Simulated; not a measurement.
# The substitutional impurity C_N in GaN (P6_3mc) at charge +1, part 2 of 2

How does the lattice of GaN (P6_3mc) respond to C_N at charge +1, and which states lie at the filling edge? The model is a cell of 72 host atoms with 1 N taken out and 1 C put in.

Plane-wave PAW DFT, r2SCAN; relaxation and single points of a defect supercell at fixed charge in a uniform background.

So far: The structure; Relaxing the atoms, r2SCAN.

## 2. Relaxing the atoms, r2SCAN (continued)

Level of this step: plane-wave PAW DFT, r2SCAN; relaxation of all atoms of a defect supercell at fixed charge in a uniform background; PAW set soft_1.

The steps of the relaxation:

```csv
step,energy less that of the first step (eV),largest force component (eV/Å)
1,0.0000,1.4984
2,-1.3086,0.8098
3,-1.7697,0.1827
4,-1.7625,0.3542
5,-1.7819,0.0212
6,-1.7820,0.0177
```

Relaxation step 4 was tried and not accepted.

The atoms that moved most (Å, from the sites as typed, ahead of the random displacement, the mean shift of all atoms taken out):

```csv
atom,dx,dy,dz,length
Ga33,0.005,-0.024,-0.082,0.085
Ga34,-0.062,0.042,0.028,0.080
Ga58,0.019,0.063,0.013,0.067
Ga26,-0.036,-0.054,-0.009,0.065
N67,0.010,0.035,-0.002,0.036
C35,0.024,-0.004,0.027,0.036
N3,-0.024,-0.024,-0.006,0.034
N28,0.000,-0.023,-0.014,0.027
```

The largest force component ends at 0.0177 eV/Å, within the tolerance of 0.02 eV/Å. The energy fell by 1.78 eV, counted from the randomly displaced start.

Neighbours of C35 at the end:

```
atom  distance (Å)
Ga58         1.969
Ga26         1.983
Ga34         2.038
Ga33         2.062
 N32         3.157
 N59         3.159
 N64         3.168
 N27         3.172
 N40         3.177
 N60         3.191
Ga37         3.197
 N36         3.209
 N43         3.210
 N67         3.210
 N11         3.214
 N28         3.222
```

## 3. Levels and charges at this geometry

Defect states can disperse in a cell of this size, so the energy is taken again at a 2×2×2 shifted mesh, on the relaxed structure. This run also reports how far each state near the gap is spread, and the spin density at the nuclei.

The sampling is now a 2×2×2 shifted mesh.

qp1_M2.point/input.yaml reads:

```yaml
crystal:
  checkpoint: "../qp1_M2.relax.run"
  host: checkpoint
total_charge: 1
basis:
  ecutwfc: 500
  xc_grid: 2
hamiltonian:
  xc: r2scan
  pseudopotentials: { kind: paw, paw: { folder: soft_1 } }
kpoints:
  mp_grid: { grid: [2, 2, 2], shift: [0.5, 0.5, 0.5] }
magnetization:
  spin_polarized: true
  initial_magnetization: 2
  spin_locking: { lock_magnetization: hard }
scf:
  occupations: { method: fermi_dirac, width: 0.01 }
  max_iter: 80
output:
  forces: true
  eigenvalues: true
  charged_corrections:
    epsilon: [5.83, 5.83, 6.02]
    static_epsilon: [10.1, 10.1, 11.19]
    defect_position: [0.555556, 0.444444, 0.437947]
  eigenstates: { localisation: true }
  populations: true
  efg: {}
checkpoint:
  read: "../qp1_M2.relax.run"
  write: "../qp1_M2.point.run"
  compress: false
  write_wavefunctions: false
  write_every: 100000
```

On the command line:

```sh
$ dft run input.yaml --threads 4 --pin off --max-ram 15073MiB --backend cpu --events-out ev --progress --plain --runs-dir out
```

Numbers of over 12 decimals in the logs are rounded to 6 here.

Log:

```text
[...]
crystal.checkpoint: the structure is that of <dir>, a `relax` run, at its step 6: its result, under r2scan at a charge of 1 e; 72 atoms read, 0 with a starting moment; crystal.structure_sha256 for this input is
[...]
Crystal: 72 atoms, lattice volume = 818.845 Å³
Basis set: ecut = 500 eV, 20899 PW (Γ), exchange–correlation on 144×144×160 points (8 copies of the dense FFT grid, shifted against one another)
Bands: 396, of which v1, the nominal top of the filled ones, is band 323 counted from 1 (322 counted from 0)
Symmetry: 1 space group operations
[...]
k-points: 4 of 8 (time reversal used)
[...]
Stability of the state it starts from, as read at its close in the collinear treatment: not read, because the mixer in use, unlike msr1, does not test its closes by its own steps (another_mixer); its run was given moments
Starting moments: Σ|m| = 2 μB on 72 of 72 sites; this step starts from the density that it was given
[...]
SCF iter  17: F=-150222.456736 eV  HF=-150222.456736 eV  |F-HF|=6.40e-10  |Δ(HF+E_count)|=   1.76e-8  Δρ=4.78e-7 (↑4.27e-7 ↓4.78e-7)  dr2=4.17e-9  dr2_τ=4.05e-11  dr2_m=2.66e-10  M=2.000 μB ∫|m|=2.291 μB  ethr=5.44e-12  ⟨swp⟩=4.9  Hψ=10116  notcnv=0
SCF 1 converged in 17 iterations: F = -150222.456736 eV  dr2 = 4.17e-9
[...]
this state was not tested for a lower state beside it, because the mixer in use, unlike msr1, does not test its closes by its own steps (another_mixer; see scf.mixing.algorithm and scf.lower_state_search)
SCF converged after 17 iterations
Magnetization: 2.0000 μB (324.0000 up, 322.0000 down)
Absolute magnetization: 2.2903 μB (∫|ρ↑−ρ↓|, with the PAW one-centre terms)
[...]
Per-site moments (μB) at R_I (Å): [(0.000112955, 0.800365), (0.000241151, 0.801346), (0.047774, 0.792312), [... 69 left out ...]
Free energy (F): -150222.456736 eV
[...]
Internal energy: -150222.456483 eV  (E = F + TS)
E sigma→0 (E₀):  -150222.456610 eV
Entropy (-TS):   -0.000253 eV (-0.004 meV/atom)
Fermi energy:    9.519397 (↑ 11.049254, ↓ 9.519397) eV
[...]
--- Forces (eV/Å), atoms counted from 1 ---
  atom   1  Ga     0.02931630     0.06675099    -0.10394298
  atom   2  Ga    -0.06638985     0.09749210     0.02222181
  [... 23 atoms left out ...]
  atom  26  Ga     0.30059265     0.01695727     0.11274982
  [... 5 atoms left out ...]
  atom  32  N     -0.00419509    -0.05691245    -0.04882899
  atom  33  Ga    -0.09782730    -0.01284522     0.41942024
  atom  34  Ga     0.30667736    -0.14869043    -0.08644758
  atom  35  C     -0.20504033     0.22072015    -0.31709606
  atom  36  N     -0.08276675     0.03492875    -0.15644899
  [... 3 atoms left out ...]
  atom  40  N     -0.07702023     0.03693662     0.09711391
  [... 17 atoms left out ...]
  atom  58  Ga     0.02670800    -0.35284260     0.18294284
  atom  59  N      0.02459600     0.05012062     0.02118693
  atom  60  N      0.04171894     0.05553303    -0.07353881
  [... 12 atoms left out ...]
  max |Σ_I F_I| component: 1.05e-2 eV/Å
--- PAW observables at the nuclei: V_zz in 10²¹ V/m², potentials from the cell's mean, atoms counted from 1 ---
  [... 50 lines on atoms farther from the defect left out ...]
  atom  26  Ga V_zz =    -1.911634   η = 0.6426   by run symmetry: allowed
            electrostatic potential = -4135.160052 V   contact ρ = 191349.052780 e/Å³   contact ρ_s (e/Å³): all electrons -1.116349, valence -1.112896
  [... 10 lines on atoms farther from the defect left out ...]
  atom  32  N  V_zz =    +0.833695   η = 0.5696   by run symmetry: allowed
[...]
atom  33  Ga V_zz =    +4.763084   η = 0.2563   by run symmetry: allowed
[...]
atom  34  Ga V_zz =    +3.588483   η = 0.1327   by run symmetry: allowed
[...]
atom  35  C  V_zz =    -2.304472   η = 0.3042   by run symmetry: allowed
[...]
atom  36  N  V_zz =    +0.709389   η = 0.7335   by run symmetry: allowed
[...]
atom  40  N  V_zz =    +0.656985   η = 0.6874   by run symmetry: allowed
[...]
atom  58  Ga V_zz =    -2.782984   η = 0.7499   by run symmetry: allowed
[...]
atom  59  N  V_zz =    +0.597782   η = 0.7910   by run symmetry: allowed
[...]
atom  60  N  V_zz =    +0.854624   η = 0.6564   by run symmetry: allowed
[...]
F Makov-Payne    = n/a  (the rows are of the electrons' constant alone; dft place-levels tells what screens the charge)
[...]
--- Band table (eV; the first three rows and the last of 8) ---
[...]
[... further k-points left out ...]
--- Löwdin populations: 72 sites ---
  site symbol       q [e]    m [muB]
     0     Ga     12.1331    -0.0052
     1     Ga     12.1325    -0.0064
  [... 23 atoms left out ...]
    25     Ga     12.1863    -0.0073
  [... 5 atoms left out ...]
    31      N      5.7876     0.0959
    32     Ga     12.1787     0.0054
    33     Ga     12.1811     0.0040
    34      C      4.6808     0.8282
    35      N      5.7905     0.0837
  [... 3 atoms left out ...]
    39      N      5.7909     0.0856
  [... 17 atoms left out ...]
    57     Ga     12.1940    -0.0202
    58      N      5.7884     0.0909
    59      N      5.7887     0.0920
  [... 12 atoms left out ...]
  spilling = 0.001689 (of n_electrons = 646.000000)
```

Elapsed: 8.5 min, on 4 threads of Arm Neoverse V2, shared host; peak memory 8 GiB.

Under r2SCAN at a 2×2×2 shifted mesh the largest force component on this structure is 0.42 eV/Å, so it isn't at rest in these settings.

States next to the filling edge at the first k-point, on the run's own zero (eigenstates.tsv). The participation number counts the atoms that a state is spread over, of 72; bands count from 0.

```csv
spin,band,energy (eV),occupation,participation,largest share on,share
down,316,8.673,1.00,40.0,C35,0.08
down,317,8.813,1.00,39.8,N39,0.04
down,318,8.866,1.00,39.2,N44,0.04
down,319,8.999,1.00,42.3,N51,0.04
down,320,9.056,1.00,39.9,N71,0.05
down,321,9.126,1.00,21.3,C35,0.17
down,322,9.635,0.00,8.7,C35,0.31
down,323,9.656,0.00,8.2,C35,0.32
down,324,13.398,0.00,68.8,N19,0.02
down,325,14.163,0.00,60.2,N48,0.03
down,326,14.208,0.00,58.2,N39,0.04
up,318,8.809,1.00,40.4,N51,0.04
up,319,8.867,1.00,44.5,C35,0.06
up,320,8.909,1.00,36.7,C35,0.09
up,321,8.947,1.00,28.8,C35,0.12
up,322,9.127,1.00,39.2,C35,0.08
up,323,9.177,1.00,39.4,C35,0.08
up,324,13.355,0.00,69.0,N19,0.02
up,325,14.123,0.00,60.2,N48,0.03
up,326,14.155,0.00,58.5,N39,0.04
up,327,14.414,0.00,69.5,Ga58,0.02
up,328,14.432,0.00,64.9,Ga5,0.03
```

Under r2SCAN at the first k-point of a 2×2×2 shifted mesh, the highest filled state is spin up, spread over 39 of 72 atoms, and the lowest empty one, 0.46 eV above it, is spin down, spread over 9 of 72 atoms.

Löwdin populations of the atoms near the centre, and their excess over far atoms of the same element, which can also hold differences between inequivalent host sites (the log counts sites from 0):

```csv
atom,distance from the centre (Å),electrons,excess
C35,0.04,4.681,-
Ga58,1.99,12.194,0.055
Ga26,2.00,12.186,0.048
Ga34,2.03,12.181,0.043
Ga33,2.03,12.179,0.040
N36,3.17,5.790,-0.018
N60,3.18,5.789,-0.019
N59,3.18,5.788,-0.020
```

The largest moments in the atoms' spheres: C35 0.51, N32 0.07, N60 0.07, N59 0.07, N27 0.07, N40 0.07 μB.

Contact couplings A = (2/3) μ0 ge μB gN μN ρs / (2S h), for each element's most abundant magnetic isotope:

| atom | isotope | distance from the centre (Å) | contact spin density (e/Å³) | A (MHz) |
| --- | --- | --- | --- | --- |
| Ga58 | 69Ga | 1.99 | -1.18 | -94.4 |
| Ga26 | 69Ga | 2.00 | -1.12 | -89.0 |
| Ga33 | 69Ga | 2.03 | -1.12 | -88.9 |
| Ga34 | 69Ga | 2.03 | -1.10 | -87.4 |
| C35 | 13C | 0.04 | 0.522 | 43.5 |
| Ga18 | 69Ga | 4.90 | -0.352 | -28.1 |
| Ga10 | 69Ga | 4.90 | -0.310 | -24.7 |
| Ga42 | 69Ga | 4.90 | -0.297 | -23.7 |
| Ga37 | 69Ga | 3.22 | -0.248 | -19.7 |
| Ga50 | 69Ga | 3.72 | -0.226 | -18.0 |

From the caveats of place-levels on the r2SCAN run of this state at a 2×2×2 shifted mesh, each cut to its opening words:

- charge +1 (2 μB): it parts from the run at its places by a charge that spreads by about 2 Å along one vector (1.4 Å or more is wide), by its potential at epsilon [5.83, 5.83, [...]
- charge +1 (2 μB): a band-filling correction moves a carrier to the host's band edge, which changes its energy by -0.000 eV
- charge +1 (2 μB): flagged: stability check not made

## 4. Outcome

```
charge                                                                 : +1
total moment                                                           : 2.00 μB, locked in the input
energy gained in the first finished relaxation of this state as set up : 1.78 eV, from the randomly displaced start
largest displacement from the ideal sites                              : 0.09 Å
neighbours of C35                                                      : Ga 1.97, Ga 1.98, Ga 2.04, Ga 2.06, N 3.16, N 3.16, N 3.17, N 3.17, N 3.18, N 3.19, Ga 3.20, N 3.21, N 3.21, N 3.21 Å
move of C35 off its site                                               : 0.04 Å
highest filled state at the first k-point                              : spin up, spread over 39 of 72 atoms
lowest empty state at the first k-point                                : 0.46 eV above it, spin down, spread over 9 of 72 atoms
largest moment in an atom's sphere                                     : 0.51 μB on C35
```

**Reading.** At charge +1 the cell relaxes by 1.78 eV from its start (a figure that depends in part on that start) in its first finished relaxation; after the last one (r2SCAN) atoms stand up to 0.09 Å from the ideal sites; at the first k-point the highest filled state is spread over 39 of 72 atoms and the lowest empty one lies 0.46 eV above it. place-levels (r2SCAN) holds charge +1 at 2 μB (lowest) and 0 μB (0.06 eV over the lowest), and puts (+1/0) at -0.15 eV (with band filling) above the valence top, with a gap of 2.35 eV. The energy fell by 1.782 eV from the randomly displaced start; against the sites as typed, Ga33 ends farthest off, by 0.09 Å, once the mean shift is taken out. Against a neutral run at the same places, place-levels reads the difference in charge as wide (1.95 Å where it is widest against the cell, wide from 1.43 Å); the carrier so read can be that of either run. Limits: r2SCAN makes the gap too small and tends to spread out bound carriers; force components of up to 0.42 eV/Å remain in a run at the final settings.

[Logs are printed without paths, hosts, clocks, repeated set-up lines and the standing remarks that a program may print on its own settings, such as how far it seeks lower states.]

[Hosts, paths, dates, database ids (printed as entryN), source tags and the programs' standing remarks are cut or masked in the printed files.]

[A defect's name tells the site on which it was built; relaxed atoms can leave that site.]

[For some hosts the program warned that the k-mesh of the response run may be too coarse for force constants and the static dielectric constant; such warnings are not shown here.]
